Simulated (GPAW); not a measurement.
# TiNCl (Pmmn): one start, several treatments of the self-energy

Wanted: the gap of TiNCl (Pmmn) under several approximations, with cost.

Program: GPAW 26.7.0. Level of theory: LDA and many-body steps on it, plane waves. Results are calculated unless marked as measured.

### Step 1. The structure

It takes space group Pmmn (No. 59, orthorhombic). The conventional cell has a = 3.258 Å, b = 3.937 Å, c = 7.803 Å, α = 90.00°, β = 90.00°, γ = 90.00°. Nearest to Ti lie 4 N at 2.01 Å and 2 Cl at 2.42 Å. Nearest to N lie 4 Ti at 2.01 Å. Nearest to Cl lie 2 Ti at 2.42 Å. Farther neighbours and most contacts between anions are not listed.

As a file:

```cif
data_structure
_symmetry_space_group_name_H-M 'Pmmn:1'
_symmetry_Int_Tables_number 59
_cell_length_a 3.2580
_cell_length_b 3.9370
_cell_length_c 7.8030
_cell_angle_alpha 90.000
_cell_angle_beta 90.000
_cell_angle_gamma 90.000
_cell_volume 100.09
loop_
_atom_site_label
_atom_site_type_symbol
_atom_site_symmetry_multiplicity
_atom_site_Wyckoff_symbol
_atom_site_fract_x
_atom_site_fract_y
_atom_site_fract_z
_atom_site_occupancy
Ti1 Ti 2 b 0.00000 0.50000 0.10000 1
N1 N 2 a 0.50000 0.50000 0.95000 1
Cl1 Cl 2 a 0.50000 0.50000 0.33000 1
```

The cell and positions come from the Crystallography Open Database and are kept as given unless a step says otherwise.

### Step 2. Empty states on the mesh, 4×4×2 mesh, 237 bands

This step: GPAW 26.7.0; DFT, LDA, plane waves, PAW.

The sums over transitions need many empty states on a uniform mesh; this step solves for them.

run.py reads:

```python
import json
import numpy as np
from gpaw.mpi import world
from gpaw import GPAW

calc = GPAW('gs.gpw').fixed_density(kpts={'size': (4, 4, 2), 'gamma': True},
    nbands=276,
    convergence={'bands': 237},
    txt='nscf.txt')
calc.write('full.gpw', mode='all')
res = {}
kpts = calc.get_ibz_k_points()
res['kpts'] = kpts
res['eigenvalues'] = [calc.get_eigenvalues(kpt=k) for k in range(len(kpts))]
res['n_electrons'] = calc.get_number_of_electrons()

if world.rank == 0:
    with open('result.json', 'w') as f:
        json.dump(res, f, default=lambda x: x.tolist())
```

Launch:

```sh
$ mpirun -n 4 gpaw python run.py
```

Numbers of over 12 decimals in the logs are rounded to 6 here.

The log of the run:

```text
Diagonalizing LCAO Hamiltonian
Converting LCAO to pw mode
convergence criteria:
- Maximum integral of absolute [eigenst]ate change: 4e-08 eV^2 / valence electron
maximum number of iterations: 100

SCF iterations
|iter     |     time |      energy | eigst |  dens |
|iter:   1|  |             | +4.36 |       |
|iter:   2|  |             | +3.16 |       |
|iter:   3|  |             | +2.05 |       |
[...]
|iter:  13|  |             | -6.52 |       |
|iter:  14|  |             | -7.04 |       |
|iter:  15|  |             | -7.44c|       |
SCF steps: 15
  __  _  _
 | _ |_)|_||  |
 |__||  | ||/\| - 26.7.0

Input parameters:
  mode=PW(ecut=600.0),
  convergence={'bands': 237},
  gpts=array([20, 24, 45]),
  kpts=MonkhorstPack(size=(4, 4, 2), gamma=True),
  maxiter=100,
  nbands=276,
  occupations=Occupations(name='fermi-dirac', width=0.001, fixmagmom=False),
  parallel={},
  xc=XC(name='LDA')
# Writing to full.gpw (mode='all')
  [... matrices ...]

timing:  # [seconds]
  Total: 0.089  # ━━━━━━━━━━━━━━━━━━━━━━━━━━━━━━━━━━━━━━━━━━━━━━━━━━━━━━━━━━━
```

The job ended after 2.4 min (4 MPI ranks of Arm Neoverse V2, shared host; peak memory 1.3 GiB).

This step gave:

* gap: 0.5299 eV
* k of the valence top: 0, 0, 0.5
* k of the conduction bottom: 0, 0, 0
* least direct gap: 0.5301 eV
* k points computed: 18
* lowest point of the top converged band, above the valence top: 85.4616 eV

On this mesh the gap is 0.530 eV.

### Step 3. G0W0, Godby-Needs plasmon pole

G0W0 replaces the xc potential by the self-energy, built once from these orbitals. Only a window of levels is corrected, while the sums run over the empty bands that the input names.

This step: G0W0 with a vertex from the rALDA kernel on LDA, plane waves, PAW.

run.py reads:

```python
import json
import numpy as np
from gpaw.mpi import world
from gpaw.response.g0w0 import G0W0

gw = G0W0('full.gpw',
    filename='gw',
    kpts=[0, 1],
    bands=(22, 26),
    ecut=100,
    nbands=227,
    integrate_gamma='WS',
    ppa=True,
    xc='rALDA',
    fxc_mode=None,
    fxc_modes=['GWP', 'GWS', 'GWG'],
    do_GW_too=True)
gw.calculate()
res = {mode: {k: v for k, v in r.items() if k != 'sigma_eskwn'}
       for mode, r in gw.all_results.items()}

if world.rank == 0:
    with open('result.json', 'w') as f:
        json.dump(res, f, default=lambda x: x.tolist())
```

Launch:

```sh
$ mpirun -n 4 gpaw python run.py
```

The log of the run:

```text
Using integrator: PointIntegrator
FrequencyGridDescriptor(from 0.000+0.000j to 0.000+27.211j eV, 2 points)
Nonperiodic BCs:  [False False False]
Using integrator: PointIntegrator
FrequencyGridDescriptor(from 0.000+0.000j to 0.000+27.211j eV, 2 points)
Nonperiodic BCs:  [False False False]
  ___  _ _ _
 |   || | | |
 | | || | | |
 |__ ||_____|
 |___|

BZ k-points: Symmetries present (total): 4

  [... matrices ...]
32 k-points: 4 x 4 x 2 Monkhorst-Pack grid + [1/8,1/8,1/4]
18 k-points in the irreducible part of the Brillouin zone
       k-points in crystal coordinates                weights
   0:     0.00000000    0.00000000    0.00000000          1/32
   1:     0.00000000    0.00000000    0.50000000          1/32
   2:     0.00000000    0.25000000    0.00000000          2/32
   3:     0.00000000    0.25000000    0.50000000          2/32
   4:     0.00000000    0.50000000    0.00000000          1/32
   5:     0.00000000    0.50000000    0.50000000          1/32
   6:     0.25000000    0.00000000    0.00000000          2/32
   7:     0.25000000    0.00000000    0.50000000          2/32
   8:     0.25000000    0.25000000    0.00000000          4/32
   9:     0.25000000    0.25000000    0.50000000          4/32
          ...
  17:     0.50000000    0.50000000    0.50000000          1/32

Distributing spins, k-points and bands (1 x 2 x 4) over 4 processes
Number of blocks: 1

Quasi particle states:
k-points (IBZ indices): [0, 1]
Band range: (22, 26)
  [... matrices ...]
Computational parameters:
Plane wave cut-off: 100 eV
Number of bands: 227
Coulomb cutoff: None
Broadening: 0.1 eV

fxc modes: GW, GWG, GWP, GWS
Kernel: rALDA
Using Godby-Needs plasmon-pole approximation:
  Fitting energy: i*E0, E0 = 1.000 Hartree
Summing all q:

Calculating screened Coulomb potential
No Coulomb truncation
FrequencyGridDescriptor(from 0.000+0.000j to 0.000+27.211j eV, 2 points)
Removing empty qpoint cache files...

Calculating chi0 body with:
    Ground state adapter containing:
    Number of spins: 1
    Number of kpoints: 32
    Number of irreducible kpoints: 18
    Number of completely occupied states: 24
    Number of partially occupied states: 24
    Occupied states memory: 7.91015625 M / cpu

    Linear response parametrization:
    q_c: [0.0, 0.0, 0.0]
    Number of frequency points: 2
    Planewave cutoff: 100.0
    Number of bands: 227
    Number of planewaves: 227
    Broadening (eta): 1e-06
    comm.size: 4
    kncomm.size: 4
    blockcomm.size: 1

    Memory estimate of potentially large arrays:
        chi0_wGG: 1.572540 M / cpu
Integrating chi0 body.

Symmetries of q_c:
    Direct symmetries (Uq -> q): 4
    Indirect symmetries (TUq -> q): 4
In total 8 allowed symmetries.

  [... matrices ...]
18 groups of equivalent kpoints. 43.75% reduction.

Integral kind: response function
Integrating chi0 head and wings.

Symmetries of q_c:
    Direct symmetries (Uq -> q): 4
    Indirect symmetries (TUq -> q): 4
In total 8 allowed symmetries.

  [... matrices ...]
18 groups of equivalent kpoints. 43.75% reduction.

Integral kind: response function wings
Calculating rALDA kernel at 100.0 eV cutoff
q point 0 complete
q point 1 complete
q point 2 complete
q point 3 complete
q point 4 complete
q point 5 complete
[...]
q point 13 complete
q point 14 complete
q point 15 complete
[... the further q-points ...]

Results:
f:      Occupation numbers
eps:     KS-eigenvalues [eV]
vxc:     KS vxc [eV]
exx:     Exact exchange [eV]
sigma:   Self-energies [eV]
dsigma:  Self-energy derivatives
Z:       Renormalization factors
qp:      QP-energies [eV]

k-point 0 (0): (0.000, 0.000, 0.000)                GWP
band       f     eps     vxc     exx   sigma  dsigma       Z      qp
                                                                  GWP
  22   1.000   3.313 -18.718 -21.320   2.644  -0.316   0.760   3.344
  23   1.000   4.164 -19.729 -21.410   2.392  -0.339   0.747   4.694
  24   0.000   4.696 -20.936 -13.276  -5.631  -0.335   0.749   6.217
  25   0.000   5.796 -21.902 -13.469  -6.241  -0.363   0.734   7.404
                                                                  GWS
  22   1.000   3.313 -18.718 -21.320   2.728  -0.282   0.780   3.411
  23   1.000   4.164 -19.729 -21.410   2.408  -0.302   0.768   4.722
[...]
GWG
[...]
GW
[...]
k-point 1 (1): (0.000, 0.000, 0.500)                GWP
band       f     eps     vxc     exx   sigma  dsigma       Z      qp
                                                                  GWP
[...]
GWS
[...]
GWG
[...]
GW
[...]
23   1.000   4.167 -19.732 -21.399   2.337  -0.322   0.756   4.674
  24   0.000   4.697 -20.937 -13.276  -5.468  -0.323   0.756   6.354
  25   0.000   5.785 -21.816 -13.427  -6.034  -0.347   0.742   7.533
```

Run time: 14 min. Hardware: 4 MPI ranks; peak memory 7.2 GiB; 58 min of CPU time.

This step gave:

```
gap with the vertex in the polarisability    : 1.519 eV
gap with the vertex in the self-energy       : 1.860 eV
gap with the vertex in both                  : 1.710 eV
G0W0 gap on the points computed              : 1.680 eV
least direct G0W0 gap on the computed points : 1.680 eV
Z at the valence top                         : 0.7565
Z at the conduction bottom                   : 0.7557
starting gap on the mesh                     : 0.5299 eV
k of the valence top                         : 0, 0, 0.5
k of the conduction bottom                   : 0, 0, 0
```

The gap on the mesh goes from 0.53 eV to 1.68 eV, a correction of +1.15 eV.

### Step 4. G0W0 with rALDA vertex

run.py, as its differences from that of step 3:

```diff
@@ -9,4 +9,4 @@
     bands=(22, 26),
-    ecut=100,
-    nbands=227,
+    ecut=60,
+    nbands=105,
     integrate_gamma='WS',
@@ -14,5 +14,3 @@
     xc='rALDA',
-    fxc_mode=None,
-    fxc_modes=['GWP', 'GWS', 'GWG'],
-    do_GW_too=True)
+    fxc_mode='GWG')
 gw.calculate()
```

Launch:

```sh
$ mpirun -n 4 gpaw python run.py
```

The log of the run:

```text
Using integrator: PointIntegrator
FrequencyGridDescriptor(from 0.000+0.000j to 0.000+27.211j eV, 2 points)
Nonperiodic BCs:  [False False False]
Using integrator: PointIntegrator
FrequencyGridDescriptor(from 0.000+0.000j to 0.000+27.211j eV, 2 points)
Nonperiodic BCs:  [False False False]
  ___  _ _ _
 |   || | | |
 | | || | | |
 |__ ||_____|
 |___|

BZ k-points: Symmetries present (total): 4

  [... matrices ...]
32 k-points: 4 x 4 x 2 Monkhorst-Pack grid + [1/8,1/8,1/4]
18 k-points in the irreducible part of the Brillouin zone
       k-points in crystal coordinates                weights
   0:     0.00000000    0.00000000    0.00000000          1/32
   1:     0.00000000    0.00000000    0.50000000          1/32
   2:     0.00000000    0.25000000    0.00000000          2/32
[...]
9:     0.25000000    0.25000000    0.50000000          4/32
          ...
  17:     0.50000000    0.50000000    0.50000000          1/32

Distributing spins, k-points and bands (1 x 2 x 4) over 4 processes
Number of blocks: 1

Quasi particle states:
k-points (IBZ indices): [0, 1]
Band range: (22, 26)
  [... matrices ...]
Computational parameters:
Plane wave cut-off: 60 eV
Number of bands: 105
Coulomb cutoff: None
Broadening: 0.1 eV

fxc modes: GWG
Kernel: rALDA
Using Godby-Needs plasmon-pole approximation:
  Fitting energy: i*E0, E0 = 1.000 Hartree
Summing all q:

Calculating screened Coulomb potential
No Coulomb truncation
FrequencyGridDescriptor(from 0.000+0.000j to 0.000+27.211j eV, 2 points)
Removing empty qpoint cache files...

Calculating chi0 body with:
    Ground state adapter containing:
    Number of spins: 1
    Number of kpoints: 32
    Number of irreducible kpoints: 18
    Number of completely occupied states: 24
    Number of partially occupied states: 24
    Occupied states memory: 7.91015625 M / cpu

    Linear response parametrization:
    q_c: [0.0, 0.0, 0.0]
    Number of frequency points: 2
    Planewave cutoff: 60.0
    Number of bands: 105
    Number of planewaves: 101
    Broadening (eta): 1e-06
    comm.size: 4
    kncomm.size: 4
    blockcomm.size: 1

    Memory estimate of potentially large arrays:
        chi0_wGG: 0.311310 M / cpu
Integrating chi0 body.

Symmetries of q_c:
    Direct symmetries (Uq -> q): 4
    Indirect symmetries (TUq -> q): 4
In total 8 allowed symmetries.

  [... matrices ...]
18 groups of equivalent kpoints. 43.75% reduction.

Integral kind: response function
Integrating chi0 head and wings.

Symmetries of q_c:
    Direct symmetries (Uq -> q): 4
    Indirect symmetries (TUq -> q): 4
In total 8 allowed symmetries.

  [... matrices ...]
18 groups of equivalent kpoints. 43.75% reduction.

Integral kind: response function wings
Calculating rALDA kernel at 60.0 eV cutoff
q point 0 complete
q point 1 complete
q point 2 complete
[...]
q point 14 complete
q point 15 complete
[... the further q-points ...]

Results:
f:      Occupation numbers
eps:     KS-eigenvalues [eV]
vxc:     KS vxc [eV]
exx:     Exact exchange [eV]
sigma:   Self-energies [eV]
dsigma:  Self-energy derivatives
Z:       Renormalization factors
qp:      QP-energies [eV]

k-point 0 (0): (0.000, 0.000, 0.000)                GWG
band       f     eps     vxc     exx   sigma  dsigma       Z      qp
                                                                  GWG
  22   1.000   3.313 -18.718 -21.320   3.067  -0.286   0.777   3.674
  23   1.000   4.164 -19.729 -21.410   2.864  -0.309   0.764   5.067
  24   0.000   4.696 -20.936 -13.276  -5.020  -0.317   0.759   6.700
[...]
k-point 1 (1): (0.000, 0.000, 0.500)                GWG
band       f     eps     vxc     exx   sigma  dsigma       Z      qp
                                                                  GWG
[...]
24   0.000   4.697 -20.937 -13.276  -5.021  -0.317   0.759   6.701
  25   0.000   5.785 -21.816 -13.427  -5.595  -0.342   0.745   7.867
```

The job ended after 3.6 min (4 MPI ranks; peak memory 4.2 GiB).

Numbers from this step:

| Item | Value |
| --- | --- |
| quasiparticle gap on the points computed | 1.630 eV |
| least direct quasiparticle gap on the computed points | 1.630 eV |
| Z at the valence top | 0.7640 |
| Z at the conduction bottom | 0.7590 |
| starting gap on the mesh | 0.5299 eV |
| k of the valence top | 0, 0, 0.5 |
| k of the conduction bottom | 0, 0, 0 |

Against G0W0 in GPAW (4×4×2 mesh, 227 bands, screening to 100 eV, Godby-Needs plasmon pole), the gap moves by −0.050 eV.

### Step 5. Side by side

Times are wall times on 4 MPI ranks of Arm Neoverse V2, shared host, good to a factor of about two.

```tsv
run	mesh	bands	screening cutoff (eV)	DFT gap (eV)	gap on the mesh (eV)	direct (eV)	time
G0W0, Godby-Needs plasmon pole	4×4×2	227	100	0.530	1.680	1.680	14 min
G0W0 with rALDA vertex	4×4×2	105	60	0.530	1.630	1.630	3.6 min
```

### Step 6. Results

| Property | Result |
| --- | --- |
| G0W0, Godby-Needs plasmon pole | 1.680 eV |
| G0W0 with rALDA vertex | 1.630 eV |
| known limits | not at the basis limit; coarse k mesh |

G0W0 with rALDA vertex: −0.050 eV against G0W0, Godby-Needs plasmon pole, at other bands or cutoff, so not like for like. With the rALDA kernel as a vertex the gap is 1.52 eV (in the polarisability), 1.86 eV (in the self-energy) and 1.71 eV (in both), against 1.68 eV without. Bands and cutoff are finite, so the gap is not at the basis limit. The miss can reach some tenths of an eV and take either sign; the mesh is an error of its own. These stock PAW sets were not made for GW. In the G0W0 runs levels were corrected at 2 k points alone, so a gap called «on the mesh» is the least over those, and an edge elsewhere would be missed. The 4×4×2 mesh is coarse for this cell, which bears on the long-range parts of exchange and screening.

[Paths, hosts, dates, memory and timing lines, banners, echoed tables and standing remarks are left out of the program output.]

[Logs are printed without paths, hosts, clocks, repeated set-up lines and the standing remarks that a program may print on its own settings, such as how far it seeks lower states.]

[Runs of the session that timed out or met a known fault of the program may be left out.]

[Hosts, paths, dates, database ids (printed as entryN), source tags and the programs' standing remarks are cut or masked in the printed files.]
